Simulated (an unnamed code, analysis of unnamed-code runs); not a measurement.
# The complex V_N-V_Al in AlN (F-43m) at charge −2

How does the lattice of AlN (F-43m) respond to V_N-V_Al at charge −2, and which states lie at the filling edge? The model is a cell of 54 host atoms with 1 N and 1 Al taken out.

Program: the unnamed code. Level of theory: plane-wave PAW DFT, PBE; relaxation and single points of a defect supercell at fixed charge in a uniform background. Results are calculated unless marked as measured.

### Step 1. The starting structure

The cell holds 52 atoms: 26 Al and 26 N. Cell: a = 9.339 Å, b = 9.339 Å, c = 9.339 Å, α = 60.0°, β = 60.0°, γ = 60.0°. It derives from AlN (space group F-43m). Nearest the centre at fractional (0.375, 0.375, 0.542): Al27 at 2.40 Å, Al31 at 2.40 Å, Al43 at 2.40 Å, N24 at 2.40 Å, N12 at 2.40 Å, N28 at 2.40 Å, N22 at 3.26 Å, N10 at 3.26 Å. The cell carries charge −2.

As a file:

```xyz
52
Lattice="0.0000 6.6037 6.6037 6.6037 0.0000 6.6037 6.6037 6.6037 0.0000" Properties=species:S:1:pos:R:3 pbc="T T T"
Al    0.0000    0.0000    0.0000
N     1.1006    1.1006    1.1006
Al    2.2012    2.2012    0.0000
N     3.3019    3.3019    1.1006
Al    4.4025    4.4025    0.0000
N     5.5031    5.5031    1.1006
Al    2.2012    0.0000    2.2012
N     3.3019    1.1006    3.3019
Al    4.4025    2.2012    2.2012
N     5.5031    3.3019    3.3019
Al    6.6037    4.4025    2.2012
N     7.7044    5.5031    3.3019
Al    4.4025    0.0000    4.4025
N     5.5031    1.1006    5.5031
Al    6.6037    2.2012    4.4025
N     7.7044    3.3019    5.5031
Al    8.8050    4.4025    4.4025
N     9.9056    5.5031    5.5031
Al    0.0000    2.2012    2.2012
N     1.1006    3.3019    3.3019
Al    2.2012    4.4025    2.2012
N     3.3019    5.5031    3.3019
Al    4.4025    6.6037    2.2012
N     5.5031    7.7044    3.3019
Al    2.2012    2.2012    4.4025
N     3.3019    3.3019    5.5031
Al    4.4025    4.4025    4.4025
N     7.7044    7.7044    5.5031
Al    4.4025    2.2012    6.6037
N     5.5031    3.3019    7.7044
Al    6.6037    4.4025    6.6037
N     7.7044    5.5031    7.7044
Al    8.8050    6.6037    6.6037
N     9.9056    7.7044    7.7044
Al    0.0000    4.4025    4.4025
N     1.1006    5.5031    5.5031
Al    2.2012    6.6037    4.4025
N     3.3019    7.7044    5.5031
Al    4.4025    8.8050    4.4025
N     5.5031    9.9056    5.5031
Al    2.2012    4.4025    6.6037
N     3.3019    5.5031    7.7044
Al    4.4025    6.6037    6.6037
N     5.5031    7.7044    7.7044
Al    6.6037    8.8050    6.6037
N     7.7044    9.9056    7.7044
Al    4.4025    4.4025    8.8050
N     5.5031    5.5031    9.9056
Al    6.6037    6.6037    8.8050
N     7.7044    7.7044    9.9056
Al    8.8050    8.8050    8.8050
N     9.9056    9.9056    9.9056
```

The host's dielectric constants go in as inputs: 4.64 for the electrons alone, 8.51 with the ions, computed on the host (DFPT, PBEsol, on the r2SCAN cell), and a cell off the functional's own equilibrium shifts the ionic part.

The cell's shortest repeat is 9.3 Å.

The run is spin-polarised, with the moment locked to 2 μB.

### Step 2. Relaxing the atoms, PBE

Random displacements of about 0.05 Å break the site symmetry at the start, so that the relaxation can reach a distorted minimum if there is one. Forces are taken at the zone centre alone. The cell holds 2 electrons more than the neutral one, with a uniform background that keeps it neutral on the whole. The moment is locked at 2 μB to get this spin state; other moments, where tried, are runs of their own.

The input, qm2_M2.relax_smeared/input.yaml:

```yaml
crystal:
  lattice:
    - [0.0, 6.60374937, 6.60374937]
    - [6.60374937, 0.0, 6.60374937]
    - [6.60374937, 6.60374937, 0.0]
  atoms:
    - { symbol: Al, position: [0.0, 0.0, 0.0] }
    - { symbol: "N", position: [0.08333333, 0.08333333, 0.08333333] }
    - { symbol: Al, position: [0.0, 0.0, 0.33333333] }
    - { symbol: "N", position: [0.08333333, 0.08333333, 0.41666667] }
    - { symbol: Al, position: [0.0, 0.0, 0.66666667] }
    - { symbol: "N", position: [0.08333333, 0.08333333, 0.75] }
    - { symbol: Al, position: [0.0, 0.33333333, 0.0] }
    - { symbol: "N", position: [0.08333333, 0.41666667, 0.08333333] }
    - { symbol: Al, position: [0.0, 0.33333333, 0.33333333] }
    - { symbol: "N", position: [0.08333333, 0.41666667, 0.41666667] }
    - { symbol: Al, position: [0.0, 0.33333333, 0.66666667] }
    - { symbol: "N", position: [0.08333333, 0.41666667, 0.75] }
    - { symbol: Al, position: [0.0, 0.66666667, 0.0] }
    - { symbol: "N", position: [0.08333333, 0.75, 0.08333333] }
    - { symbol: Al, position: [0.0, 0.66666667, 0.33333333] }
    - { symbol: "N", position: [0.08333333, 0.75, 0.41666667] }
    - { symbol: Al, position: [0.0, 0.66666667, 0.66666667] }
    - { symbol: "N", position: [0.08333333, 0.75, 0.75] }
    - { symbol: Al, position: [0.33333333, 0.0, 0.0] }
    - { symbol: "N", position: [0.41666667, 0.08333333, 0.08333333] }
    - { symbol: Al, position: [0.33333333, 0.0, 0.33333333] }
    - { symbol: "N", position: [0.41666667, 0.08333333, 0.41666667] }
    - { symbol: Al, position: [0.33333333, 0.0, 0.66666667] }
    - { symbol: "N", position: [0.41666667, 0.08333333, 0.75] }
    - { symbol: Al, position: [0.33333333, 0.33333333, 0.0] }
    - { symbol: "N", position: [0.41666667, 0.41666667, 0.08333333] }
    - { symbol: Al, position: [0.33333333, 0.33333333, 0.33333333] }
    - { symbol: "N", position: [0.41666667, 0.41666667, 0.75] }
    - { symbol: Al, position: [0.33333333, 0.66666667, 0.0] }
    - { symbol: "N", position: [0.41666667, 0.75, 0.08333333] }
    - { symbol: Al, position: [0.33333333, 0.66666667, 0.33333333] }
    - { symbol: "N", position: [0.41666667, 0.75, 0.41666667] }
    - { symbol: Al, position: [0.33333333, 0.66666667, 0.66666667] }
    - { symbol: "N", position: [0.41666667, 0.75, 0.75] }
    - { symbol: Al, position: [0.66666667, 0.0, 0.0] }
    - { symbol: "N", position: [0.75, 0.08333333, 0.08333333] }
    - { symbol: Al, position: [0.66666667, 0.0, 0.33333333] }
    - { symbol: "N", position: [0.75, 0.08333333, 0.41666667] }
    - { symbol: Al, position: [0.66666667, 0.0, 0.66666667] }
    - { symbol: "N", position: [0.75, 0.08333333, 0.75] }
    - { symbol: Al, position: [0.66666667, 0.33333333, 0.0] }
    - { symbol: "N", position: [0.75, 0.41666667, 0.08333333] }
    - { symbol: Al, position: [0.66666667, 0.33333333, 0.33333333] }
    - { symbol: "N", position: [0.75, 0.41666667, 0.41666667] }
    - { symbol: Al, position: [0.66666667, 0.33333333, 0.66666667] }
    - { symbol: "N", position: [0.75, 0.41666667, 0.75] }
    - { symbol: Al, position: [0.66666667, 0.66666667, 0.0] }
    - { symbol: "N", position: [0.75, 0.75, 0.08333333] }
    - { symbol: Al, position: [0.66666667, 0.66666667, 0.33333333] }
    - { symbol: "N", position: [0.75, 0.75, 0.41666667] }
    - { symbol: Al, position: [0.66666667, 0.66666667, 0.66666667] }
    - { symbol: "N", position: [0.75, 0.75, 0.75] }
  host:
    repeats: [3, 3, 3]
    atoms:
      - { symbol: Al, position: [0.0, 0.0, 0.0] }
      - { symbol: "N", position: [0.25, 0.25, 0.25] }
total_charge: -2
basis:
  ecutwfc: 420
  xc_grid: 2
hamiltonian:
  xc: pbe
  pseudopotentials: { kind: paw, paw: { folder: soft_1 } }
kpoints:
  mp_grid: { grid: [1, 1, 1] }
magnetization:
  spin_polarized: true
  initial_magnetization: 2
  spin_locking: { lock_magnetization: hard }
scf:
  occupations: { method: fermi_dirac, width: 0.01 }
  max_iter: 60
output:
  forces: true
  charged_corrections:
    epsilon: 4.64
    static_epsilon: 8.51
    defect_position: [0.375, 0.375, 0.541667]
relax:
  f_tol: 0.01
  max_steps: 80
  random_displacement: { amplitude: 0.05, seed: 3562 }
checkpoint:
  write: "../qm2_M2.relax_smeared.run"
  compress: false
  write_wavefunctions: true
  write_every: 100000
```

Launch:

```console
> dft run input.yaml --threads 4 --pin off --max-ram 7536MiB --backend cpu --events-out ev --progress --plain --runs-dir out
```

Numbers of over 12 decimals in the logs are rounded to 6 here.

Output:

```text
[... repeated set-up lines and file paths are left out, and long positions are rounded to six places ...]
Engine: dft, aarch64-unknown-linux-gnu
Pseudopotentials: kind: paw
Pseudopotential: Al, paw, valence charge 3, recommended cutoff 420 eV (normal), soft_1/Al.paw
Pseudopotential: N, paw, valence charge 5, recommended cutoff 420 eV (normal), soft_1/N.paw
Functional definition: PBE
  parameter kappa = 0.804
  parameter beta = 0.066725
  exchange = pbe_x(kappa = kappa, mu = beta*pi^2/3)
  correlation = pbe_c(beta = beta)
Crystal: 52 atoms, lattice volume = 575.972 Å³
Basis set: ecut = 420 eV, 11191 PW (Γ), exchange–correlation on 128×128×128 points (8 copies of the dense FFT grid, shifted against one another)
Bands: 158, of which v1, the nominal top of the filled ones, is band 105 counted from 1 (104 counted from 0)
Symmetry: 1 space group operations
k-points: 1
Non-local potential: Al, projectors of the file, l = 0: 2, l = 1: 2, l = 2: 1
Non-local potential: N, projectors of the file, l = 0: 2, l = 1: 2, l = 2: 1
PAW form: soft (Blöchl's): semilocal exchange-correlation on the pseudo side does not see the compensation charge
PAW one-centre angular grid: Al, 110 points (default); XC on 64 Gauss nodes
PAW one-centre angular grid: N, 110 points (default); XC on 64 Gauss nodes
Initial density: superposition of atomic densities (chi_scale 0.1, normalization cell, long waves kept (reshape's long-wave potential 0.14 eV rms))
Starting moments: Σ|m| = 2 μB on 52 of 52 sites
Initial wavefunctions: pseudopotential atomic-orbital guess
Functional: x = pbe(κ = 0.804, μ = 0.219515), c = pbe(β = 0.066725)
SCF iter   1: F=—  HF=-24029.485879 eV  |F-HF|=—  |Δ(HF+E_count)|=         —  Δρ=6.33e-2 (↑6.15e-2 ↓6.33e-2)  dr2=1.16e2  dr2_m=7.86e-2  M=2.000 μB ∫|m|=2.001 μB  β_m=0.30  ethr=3.10e-3  ⟨swp⟩=6.0  Hψ=1396  notcnv=0  defer=50
preconditioner: auto → Resta (q_TF=auto, 2.306 Å⁻¹)  ε∞=3.7  [insulator: Δε(μ)=0.197 eV  Ē_g=13.594 eV  σ=0.010 eV  W_gap=1.00  n_scr=112 (ndim 8)  ℏωp=22.4 eV  f_vac=0.000  D(μ)=0.01/eV (n_scr^D=0)  ε∞_Penn≈3.7]
spin=Collinear: Resta preconditioning applied to the charge; magnetization (m = ρ↑ − ρ↓) channel mixes plain (no charge-response kernel on spin).
SCF iter   2: F=—  HF=-24004.834054 eV  |F-HF|=—  |Δ(HF+E_count)|=    2.47e1  Δρ=3.31e-2 (↑2.96e-2 ↓3.31e-2)  dr2=2.63e1  dr2_m=2.99e-1  M=2.000 μB ∫|m|=2.006 μB  β_m=0.41  ethr=3.10e-3  ⟨swp⟩=3.0  Hψ=608  notcnv=0  defer=88
SCF iter   3: F=—  HF=-23999.050502 eV  |F-HF|=—  |Δ(HF+E_count)|=    5.78e0  Δρ=2.38e-2 (↑1.57e-2 ↓2.38e-2)  dr2=7.95e0  dr2_m=3.33e-1  M=2.000 μB ∫|m|=2.052 μB  β_m=0.43  ethr=3.10e-3  ⟨swp⟩=2.5  Hψ=527  notcnv=0  defer=88
SCF iter   4: F=—  HF=-23998.387848 eV  |F-HF|=—  |Δ(HF+E_count)|=   6.63e-1  Δρ=1.45e-2 (↑1.00e-2 ↓1.45e-2)  dr2=2.88e0  dr2_m=1.07e-1  M=2.000 μB ∫|m|=2.070 μB  β_m=0.45  ethr=3.10e-3  ⟨swp⟩=2.0  Hψ=533  notcnv=0  defer=88
SCF iter   5: F=—  HF=-23998.062873 eV  |F-HF|=—  |Δ(HF+E_count)|=   3.25e-1  Δρ=7.47e-3 (↑4.51e-3 ↓7.47e-3)  dr2=6.24e-1  dr2_m=4.67e-2  M=2.000 μB ∫|m|=2.096 μB  β_m=0.52  ethr=1.37e-3  ⟨swp⟩=2.0  Hψ=408  notcnv=0  defer=88
SCF iter   6: F=—  HF=-23998.086949 eV  |F-HF|=—  |Δ(HF+E_count)|=   2.41e-2  Δρ=1.05e-2 (↑1.29e-3 ↓1.05e-2)  dr2=1.10e0  dr2_m=1.36e-1  M=2.000 μB ∫|m|=2.140 μB  β_m=0.43  ethr=2.97e-4  ⟨swp⟩=2.0  Hψ=464  notcnv=0  defer=88
SCF iter   7: F=—  HF=-23998.079903 eV  |F-HF|=—  |Δ(HF+E_count)|=   7.05e-3  Δρ=7.38e-3 (↑1.03e-3 ↓7.38e-3)  dr2=5.39e-1  dr2_m=6.61e-2  M=2.000 μB ∫|m|=2.141 μB  β_m=0.32  ethr=2.97e-4  ⟨swp⟩=2.0  Hψ=230  notcnv=0  defer=88
SCF iter   8: F=—  HF=-23998.073034 eV  |F-HF|=—  |Δ(HF+E_count)|=   6.87e-3  Δρ=4.14e-3 (↑6.98e-4 ↓4.14e-3)  dr2=1.68e-1  dr2_m=2.21e-2  M=2.000 μB ∫|m|=2.139 μB  β_m=0.34  ethr=2.56e-4  ⟨swp⟩=1.5  Hψ=229  notcnv=0  defer=88
SCF iter   9: F=—  HF=-23998.071306 eV  |F-HF|=—  |Δ(HF+E_count)|=   1.73e-3  Δρ=1.72e-3 (↑4.48e-4 ↓1.72e-3)  dr2=2.93e-2  dr2_m=3.90e-3  M=2.000 μB ∫|m|=2.138 μB  β_m=0.59  ethr=8.00e-5  ⟨swp⟩=1.0  Hψ=228  notcnv=0  defer=88
SCF iter  10: F=—  HF=-23998.072692 eV  |F-HF|=—  |Δ(HF+E_count)|=   1.39e-3  Δρ=2.10e-4 (↑1.84e-4 ↓2.10e-4)  dr2=8.71e-4  dr2_m=6.35e-5  M=2.000 μB ∫|m|=2.145 μB  β_m=0.64  ethr=1.40e-5  ⟨swp⟩=2.0  Hψ=255  notcnv=0  defer=88
SCF iter  11: F=—  HF=-23998.073460 eV  |F-HF|=—  |Δ(HF+E_count)|=   7.68e-4  Δρ=3.46e-4 (↑5.55e-5 ↓3.46e-4)  dr2=1.14e-3  dr2_m=1.53e-4  M=2.000 μB ∫|m|=2.150 μB  β_m=0.64  ethr=4.15e-7  ⟨swp⟩=2.5  Hψ=548  notcnv=0  defer=88
SCF iter  12: F=—  HF=-23998.073461 eV  |F-HF|=—  |Δ(HF+E_count)|=   1.27e-6  Δρ=1.56e-4 (↑2.15e-5 ↓1.56e-4)  dr2=2.23e-4  dr2_m=3.27e-5  M=2.000 μB ∫|m|=2.152 μB  β_m=0.81  ethr=4.15e-7  ⟨swp⟩=1.0  Hψ=228  notcnv=0  defer=88
SCF iter  13: F=—  HF=-23998.073461 eV  |F-HF|=—  |Δ(HF+E_count)|=   1.56e-7  Δρ=6.09e-5 (↑1.06e-5 ↓6.09e-5)  dr2=3.61e-5  dr2_m=4.74e-6  M=2.000 μB ∫|m|=2.153 μB  β_m=0.74  ethr=1.06e-7  ⟨swp⟩=1.0  Hψ=228  notcnv=0  defer=88
SCF iter  14: F=—  HF=-23998.073461 eV  |F-HF|=—  |Δ(HF+E_count)|=   4.75e-7  Δρ=1.04e-5 (↑5.88e-6 ↓1.04e-5)  dr2=1.38e-6  dr2_m=1.74e-7  M=2.000 μB ∫|m|=2.153 μB  β_m=0.73  ethr=1.19e-9  ⟨swp⟩=2.5  Hψ=763  notcnv=0
[...]
relax step   8: F+E_penalty+E_count = -24000.45200365 eV  Δ(F+E_penalty+E_count) = -1.575e-2 eV  max|allowed force component| = 1.100e-1 eV/Å  Δτ_max = 0.0204 Å  (14 SCF iters, dr2 threshold 2.68e-5 eV, accepted)
relax step   9: F+E_penalty+E_count = -24000.45834140 eV  Δ(F+E_penalty+E_count) = -6.338e-3 eV  max|allowed force component| = 6.519e-2 eV/Å  Δτ_max = 0.0221 Å  (14 SCF iters, dr2 threshold 2.87e-6 eV, accepted)
relax step  10: F+E_penalty+E_count = -24000.45956881 eV  Δ(F+E_penalty+E_count) = -1.227e-3 eV  max|allowed force component| = 4.208e-2 eV/Å  Δτ_max = 0.0157 Å  (15 SCF iters, dr2 threshold 1.01e-6 eV, accepted)
relax step  11: F+E_penalty+E_count = -24000.45985923 eV  Δ(F+E_penalty+E_count) = -2.904e-4 eV  max|allowed force component| = 1.662e-2 eV/Å  Δτ_max = 0.0040 Å  (11 SCF iters, dr2 threshold 6.22e-7 eV, accepted)
relax step  12: F+E_penalty+E_count = -24000.45986684 eV  Δ(F+E_penalty+E_count) = -7.603e-6 eV  max|allowed force component| = 1.667e-2 eV/Å  Δτ_max = 0.0047 Å  (13 SCF iters, accepted)
[...]
relax step  13: F+E_penalty+E_count = -24000.45996672 eV  Δ(F+E_penalty+E_count) = -9.988e-5 eV  max|allowed force component| = 2.800e-3 eV/Å  Δτ_max = 0.0018 Å  (12 SCF iters, accepted)
NSCF: frozen V_eff on 1 k-points
the band table was solved once a step of the walk had ended and its energy, with any forces and stress, was formed, with the checks that follow a solve (1707 applications of the Hamiltonian). They found nothing against the state; [...]
SCF converged after 12 iterations
Stability checked in part: among states of this total moment the steps that led to this state did not find it unstable. No probe was made; neither looks for a lower state of another moment (fixed_total_moment; see scf.lower_state_search)
Magnetization: 2.0000 μB (106.0000 up, 104.0000 down)
Absolute magnetization: 2.1456 μB (∫|ρ↑−ρ↓|, with the PAW one-centre terms)
Spin contamination: 0.0074 ħ² per cell (⟨S²⟩ above its minimum at these occupations)
Per-site moments (μB) at R_I (Å): [(0.000941464, 0.782945), (3.3531812457464935e-6, 0.784540), (0.0018282, 0.776170), [... 49 left out ...]
Free energy (F): -24000.459967 eV
Harris-Foulkes:  -24000.459967 eV  (|F-HF|=3.92e-9)
Internal energy: -24000.446707 eV  (E = F + TS)
E sigma→0 (E₀):  -24000.453337 eV
Entropy (-TS):   -0.013260 eV (-0.255 meV/atom)
Fermi energy:    8.810006 (↑ 10.223473, ↓ 7.716598) eV
--- Per-component energies (eV) ---
  E_band       = 303.646095
  E_kinetic    = 4085.468606
  E_local      = -5967.992338  (includes V_loc(G=0)·N_el)
  E_nonlocal   = 1157.721899
  E_hartree    = 2222.893442
  E_xc         = -2582.757904
  E_vxc        = -2791.009706  (∫ρ·V_xc dr)
  E_paw        = -15544.524404  (= ΣΔE_a)
  E_vpaw       = -626.351540  (= ΣTr[D̂ρ^β])
  E_aug_tail   = 0.022484  (compensation charges beyond the density's cutoff)
  E_ewald      = -7371.278492
  E_smearing   = -0.013260  (= −TS)
  E_closure    = 0.000000  (closes the sum)
  E_deformation_potential = -32.381818  (in the stress; not in F)
  Σ components = -24000.459967   (vs F -24000.459967, Δ=0.00e0)
--- Forces (eV/Å), atoms counted from 1 ---
  atom   1  Al     0.00037389     0.00030280     0.00020702
  atom   2  N     -0.00016809    -0.00005026    -0.00030099
  [... 7 atoms left out ...]
  atom  10  N      0.00076625    -0.00021958    -0.00031545
  atom  11  Al    -0.00167543     0.00020766     0.00077493
  atom  12  N      0.00019505    -0.00043597     0.00031856
  [... 4 atoms left out ...]
  atom  17  Al     0.00013435    -0.00109903     0.00025188
  [... 4 atoms left out ...]
  atom  22  N     -0.00038379    -0.00039034    -0.00077537
  [... 1 atom left out ...]
  atom  24  N      0.00066273    -0.00076425     0.00052517
  [... 2 atoms left out ...]
  atom  27  Al    -0.00031015    -0.00098890    -0.00030856
  atom  28  N      0.00018630     0.00058301     0.00069285
  [... 2 atoms left out ...]
  atom  31  Al     0.00082294    -0.00051969     0.00075872
  [... 11 atoms left out ...]
  atom  43  Al    -0.00046781     0.00122714    -0.00038530
  [... 9 atoms left out ...]
  max |Σ_I F_I| component: 1.36e-5 eV/Å
--- Charged-cell corrections in eV (Makov–Payne, q = -2.000 e, ε = 8.510) ---
  F (periodic)     = -24000.459967  (uncorrected; the corrections below are reported, never added to it)
  E_corr1          = +1.174784  (monopole, q²α_M/2εL)
  F Makov-Payne    = -23999.285183  (F + E_corr1; no measured alignment; for a localised charge, not one spread in a band: unchecked)
  no potential alignment in this run, which stands beside a crystal: run the host's input off dft write-host-input, and read the two finished runs by dft place-levels (neither reads a slab, a wire or a sheet, whose cell leaves a vacuum)
--- Band table (eV) ---
  k-point 0 ↑: bands = ["-8.5101", "-7.3060", "-7.2491", "-7.2309", [... 150 left out ...] "16.6445", "16.7026", "17.1129", "17.2632"]
  k-point 0 ↓: bands = ["-8.4783", "-7.2853", "-7.2238", "-7.2172", [... 150 left out ...] "16.6998", "16.7564", "17.1922", "17.3531"]
--- Relaxed structure (13 steps of the walk, 13 accepted, 0 SCFs on fresh bases) ---
  F+E_penalty+E_count = -24000.45996672 eV   max|allowed force component| = 2.800e-3 eV/Å
  atoms:
    - { symbol: Al, position: [-0.000692, 0.001332, -0.000715] }
    - { symbol: N, position: [0.082134, 0.084173, 0.083849] }
    [... 7 atoms left out ...]
    - { symbol: N, position: [0.089066, 0.415373, 0.414874] }
    - { symbol: Al, position: [0.002063, 0.332861, 0.665711] }
    - { symbol: N, position: [0.056344, 0.425085, 0.758237] }
    [... 4 atoms left out ...]
    - { symbol: Al, position: [0.001504, 0.664170, 0.666130] }
    [... 4 atoms left out ...]
    - { symbol: N, position: [0.411600, 0.078946, 0.420909] }
    [... 1 atom left out ...]
    - { symbol: N, position: [0.425362, 0.057375, 0.757372] }
    [... 2 atoms left out ...]
    - { symbol: Al, position: [0.352081, 0.331159, 0.331360] }
    - { symbol: N, position: [0.425779, 0.425074, 0.758227] }
    [... 2 atoms left out ...]
    - { symbol: Al, position: [0.336663, 0.658359, 0.333790] }
    [... 11 atoms left out ...]
    - { symbol: Al, position: [0.650878, 0.331175, 0.331348] }
    [... 9 atoms left out ...]
```

Wall time 90 s (4 threads of Arm Neoverse V1, shared host); peak memory 0.86 GiB; 5.6 min of CPU time.

Relaxation path:

```tsv
step	energy less that of the first step (eV)	largest force component (eV/Å)
1	0.0000	2.1204
2	-1.5736	1.0906
3	-2.2141	0.4487
4	-2.3185	0.2694
5	-2.3515	0.1365
6	-2.3596	0.0989
7	-2.3628	0.2258
8	-2.3785	0.1100
9	-2.3849	0.0652
10	-2.3861	0.0421
11	-2.3864	0.0166
12	-2.3864	0.0167
13	-2.3865	0.0028
```

The atoms that moved most (Å, from the sites as typed, ahead of the random displacement, the mean shift of all atoms taken out):

```tsv
atom	dx	dy	dz	length
N12	0.111	-0.121	-0.118	0.202
N28	0.111	0.118	0.120	0.202
N24	-0.121	0.109	-0.109	0.196
Al27	-0.026	0.114	0.114	0.163
Al43	-0.026	-0.114	-0.114	0.163
Al37	0.058	-0.031	0.031	0.072
Al31	-0.050	0.028	-0.028	0.064
N22	0.000	-0.002	-0.058	0.058
```

The largest force component ends at 0.0028 eV/Å, within the tolerance of 0.01 eV/Å. The energy fell by 2.39 eV, counted from the randomly displaced start.

The atoms nearest to the centre after the run:

```tsv
atom	distance (Å)
Al43	2.314
Al27	2.320
Al31	2.347
N24	2.580
N28	2.581
N12	2.589
N44	3.212
N10	3.222
Al45	3.231
Al33	3.231
Al17	3.237
Al11	3.242
N32	3.246
Al39	3.247
N16	3.251
Al23	3.253
```

(Part 1 of 2 ends here.)

[Logs are printed without paths, hosts, clocks, repeated set-up lines and the standing remarks that a program may print on its own settings, such as how far it seeks lower states.]

[Hosts, paths, dates, database ids (printed as entryN), source tags and the programs' standing remarks are cut or masked in the printed files.]

[A defect's name tells the site on which it was built; relaxed atoms can leave that site.]

[For some hosts the program warned that the k-mesh of the response run may be too coarse for force constants and the static dielectric constant; such warnings are not shown here.]
